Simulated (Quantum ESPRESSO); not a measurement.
## Magnetic state of Pa from several starts

A self-consistent run ends on one state, which hangs on the start. Several orders of Pa are started in Quantum ESPRESSO and their energies compared.

Program: Quantum ESPRESSO 7.5. Level of theory: PBE; plane waves with unnamed-code NC SR PBE actinides with PseudoDojo potentials, no spin-orbit coupling. Results are calculated unless marked as measured.

Report form: the programs' logs are mostly left out.

**1. The starting structure**

The structure is tetragonal, space group I4/mmm (No. 139). Conventional cell: a = 3.925 Å, b = 3.925 Å, c = 3.238 Å, α = 90.00°, β = 90.00°, γ = 90.00°. Pa has 10 Pa at 3.21 to 3.24 Å nearest.

The cell comes from the Crystallography Open Database.

**2. Start 1: ferro +**

The signs are those of the starting moments on the seeded atoms, the atoms that are given a moment.

pw.in

```
&CONTROL
  calculation = 'scf'
  prefix = 'pwscf'
  outdir = './tmp'
  pseudo_dir = './pseudo'
  disk_io = 'nowf'
/
&SYSTEM
  ibrav = 0
  celldm(1) = 8
  nat = 1
  ntyp = 1
  ecutwfc = 74
  nbnd = 18
  occupations = 'smearing'
  smearing = 'fd'
  degauss = 0.00220496
  nspin = 2
  starting_magnetization(1) = 0.0435
/
&ELECTRONS
  conv_thr = 2d-09
  electron_maxstep = 150
  mixing_beta = 0.15
/
ATOMIC_SPECIES
Pa    231.0359 Pa.upf
CELL_PARAMETERS alat
  -0.4635734399473    0.4635734399473    0.3824333244711
   0.4635734399473   -0.4635734399473    0.3824333244711
   0.4635734399473    0.4635734399473   -0.3824333244711
ATOMIC_POSITIONS crystal
Pa      0.0000000000    0.0000000000    0.0000000000
K_POINTS automatic
8 8 8 0 0 0
```

Run with:

```sh
$ OMP_NUM_THREADS=1 mpirun -n 8 pw.x -nk 8 -in pw.in > pw.out
```

Wall time 38 s (8 MPI ranks of Arm Neoverse N1, shared host); peak memory 0.48 GiB.

The spin moment in the atom's sphere vanishes on all atoms.

Read from the output:

```yaml
smearing_term_ts: 0.01087 eV
magnetization: 0 μB
absolute_magnetization: 0 μB
final_state: non-magnetic
```

**3. Run 2 (antiferro q=(0,0,1/2) +−)**

This order needs a doubled cell of 2 atoms. The wavevector q is in fractions of the reciprocal vectors of the crystal's primitive cell, as the cells of these inputs are built from it; moments change sign between cells as cos(2π q·R).

pw.in

```
&CONTROL
  calculation = 'scf'
  prefix = 'pwscf'
  outdir = './tmp'
  pseudo_dir = './pseudo'
  disk_io = 'nowf'
/
&SYSTEM
  ibrav = 0
  celldm(1) = 8
  nat = 2
  ntyp = 2
  ecutwfc = 74
  nbnd = 31
  occupations = 'smearing'
  smearing = 'fd'
  degauss = 0.00220496
  nspin = 2
  starting_magnetization(1) = 0.0435
  starting_magnetization(2) = -0.0435
/
&ELECTRONS
  conv_thr = 4d-09
  electron_maxstep = 150
  mixing_beta = 0.15
/
ATOMIC_SPECIES
Pa1   231.0359 Pa.upf
Pa2   231.0359 Pa.upf
CELL_PARAMETERS alat
  -0.4635734399473    0.4635734399473    0.3824333244711
   0.4635734399473   -0.4635734399473    0.3824333244711
   0.9271468798945    0.9271468798945   -0.7648666489423
ATOMIC_POSITIONS crystal
Pa1     0.0000000000    0.0000000000    0.0000000000
Pa2     0.0000000000    0.0000000000    0.5000000000
K_POINTS automatic
8 8 4 0 0 0
```

The job ended after 2.6 min (8 MPI ranks; peak memory 0.77 GiB).

Spin moment in the atom's sphere by atom:

```tsv
atom	spin moment in the atom's sphere (μB)
Pa1	0.0002
Pa2	0.0000
```

This step gave:

```
smearing term TS       : 0.02174 eV
magnetization          : 0 μB
absolute magnetization : 0 μB
final state            : non-magnetic
```

**4. Run 3 (no spin polarisation)**

pw.in

```
&CONTROL
  calculation = 'scf'
  prefix = 'pwscf'
  outdir = './tmp'
  pseudo_dir = './pseudo'
  disk_io = 'nowf'
/
&SYSTEM
  ibrav = 0
  celldm(1) = 8
  nat = 1
  ntyp = 1
  ecutwfc = 74
  nbnd = 18
  occupations = 'smearing'
  smearing = 'fd'
  degauss = 0.00220496
/
&ELECTRONS
  conv_thr = 2d-09
  electron_maxstep = 150
  mixing_beta = 0.15
/
ATOMIC_SPECIES
Pa    231.0359 Pa.upf
CELL_PARAMETERS alat
  -0.4635734399473    0.4635734399473    0.3824333244711
   0.4635734399473   -0.4635734399473    0.3824333244711
   0.4635734399473    0.4635734399473   -0.3824333244711
ATOMIC_POSITIONS crystal
Pa      0.0000000000    0.0000000000    0.0000000000
K_POINTS automatic
8 8 8 0 0 0
```

It took 14 s on 8 MPI ranks; peak memory 0.42 GiB.

Numbers from this step:

| Property | Result |
| --- | --- |
| smearing term TS | 0.01087 eV |
| final state | non-magnetic (no spin polarisation) |

**5. Energies of the orders**

An order is kept where moments of 0.15 μB or more survive with the typed signs; meshes match where a doubled cell samples the same k points as the first cell.

Orders:

```tsv
start	final state	typed order kept	energy over the lowest (meV a seeded atom)	largest site moment (μB)	net moment (μB a cell of the first run)	mesh matched	CPU time (s)
ferro +	non-magnetic	no	0.02749	0	0	yes	290.3
antiferro q=(0,0,1/2) +-	non-magnetic	no	0.0275	0	0	yes	1213
no spin polarisation	non-magnetic	-	0	0	0	yes	105.1
```

**6. Results**

```json
{
  "lowest state found": "non-magnetic (from ferro +, antiferro q=(0,0,1/2) +- and no spin polarisation)",
  "largest site moment": "0 μB"
}
```

What this shows: The lowest state carries no moment, and no start kept one. Only these 3 starts were compared; other wavevectors, canted and longer-period orders were not. In actinides spin–orbit coupling is as strong as exchange, so runs without it are a rough guide, and the orbital moment opposes and can exceed the spin moment in the light ones.

[Logs and program files are shortened in this print: banners, set-up blocks, solver, clock and traceback lines can be left out without a mark of their own.]

[Logs are printed without paths, hosts, clocks, repeated set-up lines and the standing remarks that a program may print on its own settings, such as how far it seeks lower states.]

[Hosts, paths, dates, database ids (printed as entryN), source tags and the programs' standing remarks are cut or masked in the printed files.]

[Where a cell is said to come from a database of computed structures, the database is the Materials Project.]
